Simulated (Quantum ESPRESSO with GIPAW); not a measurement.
## BaLiF3: from the crystal structure to its NMR spectrum

Wanted: NMR shieldings for each site of BaLiF3.

Solid-state NMR of this phase has given these values. 19F isotropic shift -98.2 ppm, in “NMR parameters in alkali, alkaline earth and rare earth fluorides from first principle calculations” (2011; arXiv:1105.1645), quoting earlier work. Shifts are on the scales named with the reference lines below.

Calculated with Quantum ESPRESSO with GIPAW 8.0dev (patched build); DFT, PBEsol, plane-wave PAW (pslibrary 1.0.0 recipes), scalar-relativistic, GIPAW; a patched development version of the program.

## Step 1: Starting point

The structure is cubic, space group Pm-3m (No. 221). Conventional cell: a = 3.989 Å, b = 3.989 Å, c = 3.989 Å, α = 90.00°, β = 90.00°, γ = 90.00°. Nearest to Ba lie 12 F at 2.82 Å. Nearest to F lie 2 Li at 1.99 Å and 4 Ba at 2.82 Å. Nearest to Li lie 6 F at 1.99 Å. Farther neighbours and most contacts between anions are not listed.

The cell is a computed entry of the Materials Project.

A relaxation of the atoms beforehand (Quantum ESPRESSO with GIPAW) moved none by more than 0.003 Å.

## Step 2: Ground state

GIPAW is a response on top of the ground state, so the wavefunctions come first. Their errors pass straight into the induced current, hence the tight threshold. No empty states are asked for: the response is solved without them. The mesh has a spacing of 0.40 Å⁻¹ at most. The PAW files were made with ld1.x from the pslibrary 1.0.0 recipes, with GIPAW reconstruction switched on (the recipe of F slightly mended, as the packaged one fails to give a sound file).

scf.in reads:

```
&control
  calculation = 'scf'
  prefix = 'x'
  outdir = './tmp/'
  pseudo_dir = './'
/
&system
  ibrav = 0
  nat = 5
  ntyp = 3
  ecutwfc = 55
  ecutrho = 330
  nbnd = 17
/
&electrons
  conv_thr = 1.0d-10
  mixing_beta = 0.7
  electron_maxstep = 100
/
ATOMIC_SPECIES
  Ba 137.327 Ba.pbesol-spn-kjpaw_psl.1.0.0-gipaw.UPF
  F 18.998 F.pbesol-n-kjpaw_psl.1.0.0-gipaw.UPF
  Li 6.940 Li.pbesol-sl-kjpaw_psl.1.0.0-gipaw.UPF
CELL_PARAMETERS angstrom
  3.98858164 0.00000000 0.00000000
  0.00000000 3.98858164 0.00000000
  0.00000000 0.00000000 3.98858164
ATOMIC_POSITIONS crystal
  Ba 0.00000000 0.00000000 0.00000000
  F 0.50000000 0.00000000 0.50000000
  F 0.50000000 0.50000000 0.00000000
  F 0.00000000 0.50000000 0.50000000
  Li 0.50000000 0.50000000 0.50000000
K_POINTS automatic
  4 4 4 1 1 1
```

Command:

```console
$ mpirun -np 4 pw.x -nk 4 -in scf.in > scf.out
```

Output:

```text
[...]
as large as its charge; the limit is 4.5
     Functions over the limit replaced by smooth ones with the moment of the charge, as mend_augmentation asks: 4
     This moves results (see INPUT_PW). Waves and levels in the save fit builds from 8.0dev_s219 on
     using ibrav=0 with symmetry is DISCOURAGED, use correct ibrav instead

     bravais-lattice index     =            0
     lattice parameter (alat)  =       7.5373  a.u.
     unit-cell volume          =     428.2053 (a.u.)^3
     number of atoms/cell      =            5
     number of atomic types    =            3
     number of electrons       =        34.00
     number of Kohn-Sham states=           17
     kinetic-energy cutoff     =      55.0000  Ry
     charge density cutoff     =     330.0000  Ry
     scf convergence threshold =      1.0E-10
     mixing beta               =       0.7000
     number of iterations used =            8  plain     mixing
     Exchange-correlation= SLA-PW-PSX-PSC
                           (   1   4  10   8   0   0   0)
[...]
Ba               10.00   137.32700     Ba( 1.00)
     F                 7.00    18.99800     F ( 1.00)
     Li                3.00     6.94000     Li( 1.00)

     48 Sym. Ops., with inversion, found
[...]
number of k points=     4
[...]
Dense  grid:    43387 G-vectors     FFT dimensions: (  45,  45,  45)

     Smooth grid:    23583 G-vectors     FFT dimensions: (  36,  36,  36)

     Check: negative core charge=   -0.000002

     Initial potential from superposition of free atoms

     starting charge      33.9795, renormalised to      34.0000
     Starting wfcs are   22 randomized atomic wfcs

     Self-consistent Calculation

     iteration #  1     ecut=    55.00 Ry     beta= 0.70
     Davidson diagonalization with overlap
     ethr =  1.00E-02,  avg # of iterations =  1.8

     total energy              =    -621.50934986 Ry
     estimated scf accuracy    <       0.49471168 Ry

     iteration #  2     ecut=    55.00 Ry     beta= 0.70
     Davidson diagonalization with overlap
     ethr =  1.46E-03,  avg # of iterations =  3.2

     total energy              =    -621.65830278 Ry
     estimated scf accuracy    <       0.58174941 Ry

     iteration #  3     ecut=    55.00 Ry     beta= 0.70
     Davidson diagonalization with overlap
     ethr =  1.46E-03,  avg # of iterations =  2.0

     total energy              =    -621.76403987 Ry
     estimated scf accuracy    <       0.00322233 Ry

[...]
total energy              =    -621.76840051 Ry
[...]
iteration # 19     ecut=    55.00 Ry     beta= 0.70
     Davidson diagonalization with overlap
     ethr =  2.81E-12,  avg # of iterations =  5.5

     total energy              =    -621.76840051 Ry
     estimated scf accuracy    <          7.2E-09 Ry

     iteration # 20     ecut=    55.00 Ry     beta= 0.70
     Davidson diagonalization with overlap
     ethr =  2.81E-12,  avg # of iterations =  5.0

     End of self-consistent calculation
     [one-electron energies left out]

!    total energy              =    -621.76840051 Ry
     total all-electron energy =    -16878.201770 Ry
     estimated scf accuracy    <          6.2E-11 Ry

     The total energy is the sum of the following terms:
     one-electron contribution =     -62.47341844 Ry
     hartree contribution      =      53.25113522 Ry
     xc contribution           =     -52.35272368 Ry
     ewald contribution        =    -159.53562434 Ry
     one-center paw contrib.   =    -400.65776928 Ry

     convergence has been achieved in  20 iterations
[...]
JOB DONE.
```

The job ended after 11 s (4 MPI ranks of Arm Neoverse V1, shared host; peak memory 0.6 GiB).

It converged in 20 cycles to an estimated accuracy of 6e-11 Ry, on 4 irreducible k-points.

## Step 3: Shieldings

The job finds the current that a weak uniform field induces (applied as a long wave, q_gipaw) and the field that this current makes at each nucleus. On atoms with p or d valence electrons much of the paramagnetic part arises close to the nucleus, where the PAW partial waves rebuild the true states. pawproj makes the reconstruction use the PAW data sets' own projectors.

nmr.in reads:

```
&inputgipaw
  job = 'nmr'
  prefix = 'x'
  tmp_dir = './tmp/'
  restart_mode = 'from_scratch'
  verbosity = 'low'
  q_gipaw = 0.01
  spline_ps = .true.
  conv_threshold = 1.0d-11
  use_nmr_macroscopic_shape = .false.
  pawproj(1) = .true.
  pawproj(2) = .true.
  pawproj(3) = .true.
/
```

Command:

```console
$ mpirun -np 4 gipaw.x -in nmr.in > nmr.out
```

Output:

```text
[banner, memory and clock lines left out]
[a note of our patched build left out]

     Parallelizing q-star over 1 images

     IMPORTANT: XC functional enforced from input :
     Exchange-correlation= PBESOL
                           (   1   4  10   8   0   0   0)
     Any further DFT definition will be discarded
     Please, verify this is what you really want

     In Ba.pbesol-spn-kjpaw_psl.1.0.0-gipaw.UPF the largest augmentation function (projectors 4 and 5, L = 2) is 20.3 times
     as large as its charge; the limit is 4.5
     Functions over the limit replaced by smooth ones with the moment of the charge, as in the saved run: 4

     Check: negative core charge=   -0.000002
[...]
projs nearly linearly dependent: l=0  n1,n2= 1, 2  s=  0.99040722
[...]
alpha_pv=     80.1031 eV

     spline_ps is .false., expect some extrapolation errors

     q-space interpolation up to    66.00 Rydberg

     GIPAW job: nmr
     NMR macroscopic correction: no
[...]
Computing the magnetic susceptibility     isolve=0    ethr=  0.1000E-10
     Starting from scratch
     k-point #    1 of     4      pool #  1    cpu time:       1.0
[...]
End of magnetic susceptibility calculation

     f-sum rule (1st term):
           -31.6616          0.0000          0.0000
             0.0000        -31.6616          0.0000
             0.0000          0.0000        -31.6616

     f-sum rule (2nd term):
            -0.7799          0.0000          0.0000
             0.0000         -0.7799          0.0000
             0.0000          0.0000         -0.7799

     f-sum rule (should be   -32.4337):
           -32.4415          0.0000          0.0000
             0.0000        -32.4415          0.0000
             0.0000          0.0000        -32.4415

[... susceptibilities left out ...]
     Contributions to the NMR chemical shifts: -------------------------------

     Macroscopic shape contribution in ppm:                    0.00
             0.0000          0.0000          0.0000
             0.0000          0.0000          0.0000
             0.0000          0.0000          0.0000

     Core contribution in ppm:

     Atom  1  Ba  pos: (  0.000000  0.000000  0.000000)  core sigma:        6128.20
     Atom  2  F   pos: (  0.500000  0.000000  0.500000)  core sigma:         305.83
     Atom  3  F   pos: (  0.500000  0.500000  0.000000)  core sigma:         305.83
     Atom  4  F   pos: (  0.000000  0.500000  0.500000)  core sigma:         305.83
     Atom  5  Li  pos: (  0.500000  0.500000  0.500000)  core sigma:           0.00

     Bare contribution in ppm:

     Atom  1  Ba  pos: (  0.000000  0.000000  0.000000)  bare sigma:         103.16
[...]
Atom  2  F   pos: (  0.500000  0.000000  0.500000)  bare sigma:          74.20
[...]
Atom  3  F   pos: (  0.500000  0.500000  0.000000)  bare sigma:          74.20
[...]
Atom  4  F   pos: (  0.000000  0.500000  0.500000)  bare sigma:          74.20
[...]
Atom  5  Li  pos: (  0.500000  0.500000  0.500000)  bare sigma:          10.54
[...]
Diamagnetic contribution in ppm:

     Atom  1  Ba  pos: (  0.000000  0.000000  0.000000)  dia sigma:         -38.38
[...]
Atom  2  F   pos: (  0.500000  0.000000  0.500000)  dia sigma:          43.09
[...]
Atom  3  F   pos: (  0.500000  0.500000  0.000000)  dia sigma:          43.09
[...]
Atom  4  F   pos: (  0.000000  0.500000  0.500000)  dia sigma:          43.09
[...]
Atom  5  Li  pos: (  0.500000  0.500000  0.500000)  dia sigma:          69.85
[...]
Paramagnetic contribution in ppm:

     Atom  1  Ba  pos: (  0.000000  0.000000  0.000000)  para sigma:       -3382.44
[...]
Atom  2  F   pos: (  0.500000  0.000000  0.500000)  para sigma:         103.16
[...]
Atom  3  F   pos: (  0.500000  0.500000  0.000000)  para sigma:         103.16
[...]
Atom  4  F   pos: (  0.000000  0.500000  0.500000)  para sigma:         103.16
[...]
Atom  5  Li  pos: (  0.500000  0.500000  0.500000)  para sigma:          -1.68
[...]
Paramagnetic US occ-occ contribution in ppm:

     Atom  1  Ba  pos: (  0.000000  0.000000  0.000000)  para_oo sigma:         -10.43
[...]
Atom  2  F   pos: (  0.500000  0.000000  0.500000)  para_oo sigma:           0.51
[...]
Atom  3  F   pos: (  0.500000  0.500000  0.000000)  para_oo sigma:           0.51
[...]
Atom  4  F   pos: (  0.000000  0.500000  0.500000)  para_oo sigma:           0.51
[...]
Atom  5  Li  pos: (  0.500000  0.500000  0.500000)  para_oo sigma:          -0.01
[...]
Paramagnetic US L_R Q_R contribution in ppm:

     Atom  1  Ba  pos: (  0.000000  0.000000  0.000000)  para_lq sigma:        2399.44
[...]
Atom  2  F   pos: (  0.500000  0.000000  0.500000)  para_lq sigma:        -307.14
[...]
Atom  3  F   pos: (  0.500000  0.500000  0.000000)  para_lq sigma:        -307.14
[...]
Atom  4  F   pos: (  0.000000  0.500000  0.500000)  para_lq sigma:        -307.14
[...]
Atom  5  Li  pos: (  0.500000  0.500000  0.500000)  para_lq sigma:          -0.24
[...]
Total NMR chemical shifts in ppm: ---------------------------------------
     (adopting the Simpson convention for anisotropy and asymmetry)-----------

     Atom  1  Ba  pos: (  0.000000  0.000000  0.000000)  Total sigma:        5199.55
          5199.5546         -0.0000          0.0000
             0.0000       5199.5546         -0.0000
             0.0000         -0.0000       5199.5546

     Ba      1    anisotropy:      0.00    eta:    0.0000
[...]
Atom  2  F   pos: (  0.500000  0.000000  0.500000)  Total sigma:         219.64
           264.2076         -0.0000          0.0000
            -0.0000        130.5184         -0.0000
            -0.0000          0.0000        264.2076

     F       2    anisotropy:   -133.69    eta:    0.0000
[...]
Atom  3  F   pos: (  0.500000  0.500000  0.000000)  Total sigma:         219.64
[... its tensor is left out ...]
     Atom  4  F   pos: (  0.000000  0.500000  0.500000)  Total sigma:         219.64
[... its tensor is left out ...]
     Atom  5  Li  pos: (  0.500000  0.500000  0.500000)  Total sigma:          78.45
            78.4514          0.0000         -0.0000
             0.0000         78.4514          0.0000
             0.0000         -0.0000         78.4514

     Li      5    anisotropy:     -0.00    eta:    0.0000
[...]
```

The job ended after 25 s (4 MPI ranks; peak memory 0.35 GiB; 1.7 min of CPU time).

The f-sum rule is met to 0.0078 of 32.4 (0.02 %). Converged shieldings require that this miss be small, but a small miss does not prove them. This build smooths some augmentation functions of the files as it reads them, which, it says, moves results; by how much was not measured here.

From the symmetric part of each tensor, with principal values σ11 ≤ σ22 ≤ σ33: σ_iso is their mean, the span is σ33 − σ11 and the skew 3(σ_iso − σ22)/span. (gipaw.x prints an anisotropy in another convention.)

| site | atom no. | atoms in cell | σ_iso (ppm) | span (ppm) | skew |
| --- | --- | --- | --- | --- | --- |
| Ba | 1 | 1 | 5200 | 0 | - |
| F | 2 | 3 | 219.6 | 133.7 | -1.00 |
| Li | 5 | 1 | 78.45 | 0.00 | - |

The macroscopic shape term is switched off. For a spherical sample the valence susceptibility of this run would add about 10 ppm to every site, a rough estimate, since the susceptibility converges slowly and lacks part of the PAW terms. Differences within the crystal don't depend on it, but shieldings of different compounds can't be compared to better than a few ppm without it.

Ba and Li sit on cubic site symmetry, where the tensor must be isotropic. An axis of order three or more runs through F, so two principal values coincide and the skew is ±1. In this run the largest span is that of F (site symmetry 4/mmm), with principal values 130.5, 264.2 and 264.2 ppm.

How the isotropic values are made up (ppm). The core part is that of the free atom's core; bare is the current of the smooth valence states; the last two are what the PAW spheres add to the diamagnetic and the paramagnetic current:

| site | core | bare | reconstruction, dia | reconstruction, para |
| --- | --- | --- | --- | --- |
| Ba | 6128.2 | 103.2 | -38.4 | -993.4 |
| F | 305.8 | 74.2 | 43.1 | -203.5 |
| Li | 0.0 | 10.5 | 69.8 | -1.9 |

## Step 4: NMR parameters by site

A shielding is counted from the bare nucleus and a shift from a reference compound, with the opposite sign. A fitted line does better than one reference, as its slope takes up part of the functional's error. For ¹H and ⁷Li, with little paramagnetic shielding, slope and scatter come mostly from geometry, vibration and the shape term.

Reference lines, from the same functional and files: 19F: δ = (89.7 − σ) / 1.261, zero at CFCl3, fitted to 13 measured values, from BaF2, CdF2, InF3, K3YF6, KF, LiF, MgF2, NaF and YF3 and others, with a scatter of 7.2 ppm r.m.s. (this compound left out) (CaF2 and ScF3 fall off this line, as semilocal functionals put their cations' empty d or f shells too low, and are left out), on σ without the shape term; 7Li: δ = (87.45 − σ), zero at aqueous Li+, fitted to 8 measured values, from Li2CO3, Li2O, Li2S, Li2Si2O5, LiBr, LiCl, LiF and LiPF6, with a scatter of 0.96 ppm r.m.s., with σ taken with the shape term of a sphere (10.1 ppm here). Kinds of site that fitted badly were split off after the misses were seen, so the scatter is that of the points kept.

Covalently bonded atoms count as neighbours within 1.18 times the sum of their radii. Otherwise a cation's neighbours lie within 1.2 times its shortest bond (1.3 for large cations, each anion's radius taken off where they differ), and an anion's are the cations that count it.

| site | atom no. | atoms in cell | surroundings | bonds (Å) | δ_iso (ppm) |
| --- | --- | --- | --- | --- | --- |
| Ba | 1 | 1 | BaF12 | 2.820 | - |
| F | 2 | 3 | bound to Li2Ba4 | 1.99 to 2.82 | -103.1 |
| Li | 5 | 1 | LiF6 | 1.994 | -1.07 |

Simulated spectrum: 19F MAS at 62.5 kHz, 9.4 T (376.7 MHz), lines broadened by 2 ppm; rigid lattice, with dipolar and J couplings left out. Lines over 1.5 % of the strongest (ppm: area): -103.1: 1.00.

## Step 5: Cost against result

Each row names what was changed: another mesh tests the sampling of the zone; another cutoff tests the basis; another functional shows how far the paramagnetic term hangs on the exchange-correlation form.

Changes of σ_iso (ppm) against the run above (PBEsol, cutoffs 55 and 330 Ry, mesh 4×4×4, 2.4 min). Times are CPU times of pw.x and gipaw.x together, on 4 MPI ranks of Arm Neoverse V1, shared host; on a shared host they are rough. A run is marked as doubtful where the f-sum miss passes 0.015 electrons, or that much for each three atoms in larger cells (with Tl, Pb, Hg, Bi or Sn a third of that, or a mesh spacing over 0.26 Å⁻¹), or where the susceptibility is unphysically large.

| run | CPU time | f-sum miss | Ba | F | Li |
| --- | --- | --- | --- | --- | --- |
| mesh 5×5×5 | 4.7 min | 0.0070 | -0.5 | -0.6 | -0.00 |
| cutoffs 40 and 330 Ry (marked) | 91 s | 0.040 | +1.8 | +0.4 | +0.07 |
| mesh 3×3×3 (marked) | 2.3 min | 0.034 | +38.0 | -1.2 | -0.01 |
| Wu-Cohen | 2.4 min | 0.0078 | +5.4 | +0.7 | +0.36 |

The largest move is +38.0 ppm, on Ba, from mesh 3×3×3.

## Step 6: Calculated and measured

| quantity | site | measured | calculated | difference |
| --- | --- | --- | --- | --- |
| 19F isotropic shift (ppm) | F | -98.2 | -103.1 | -4.9 |

## Step 7: Results

```
19F shift                          : -103.1 ppm
7Li shift                          : -1.07 ppm
137Ba shielding without shape term : 5200 ppm
```

**Reading.** 19F has one site (bound to Li2Ba4), with isotropic shift -103.1 ppm. 7Li has one site (LiF6), with isotropic shift -1.07 ppm. Verdict on the shifts: 19F good, missed by 4.9 ppm at most, within the scatter of its line. Going to mesh 5×5×5 changes no isotropic shielding by more than 0.64 ppm, so the main run is converged in that respect. A higher cutoff was not carried through on these files. The largest change with the functional is 5.4 ppm in absolute shielding; part of that drops out once each functional has its own reference line. Spin-orbit coupling is missing, which matters for Ba. The scalar-relativistic files are used with non-relativistic response operators, which weighs most on the heavy atoms' own shieldings. This build of gipaw.x prints that it is not audited and that its numbers are no references by themselves. It also reports spline_ps as false although the input sets it; why was not traced.

[Banner, clock, file and message-heading lines were taken out of the pw.x and gipaw.x logs.]

[Logs are printed without paths, hosts, clocks, repeated set-up lines and the standing remarks that a program may print on its own settings, such as how far it seeks lower states.]

[Hosts, paths, dates, database ids (printed as entryN), source tags and the programs' standing remarks are cut or masked in the printed files.]

[Where no reference line passes its bar on scatter, no shift is given, so a measured shift of this compound may stand uncompared.]
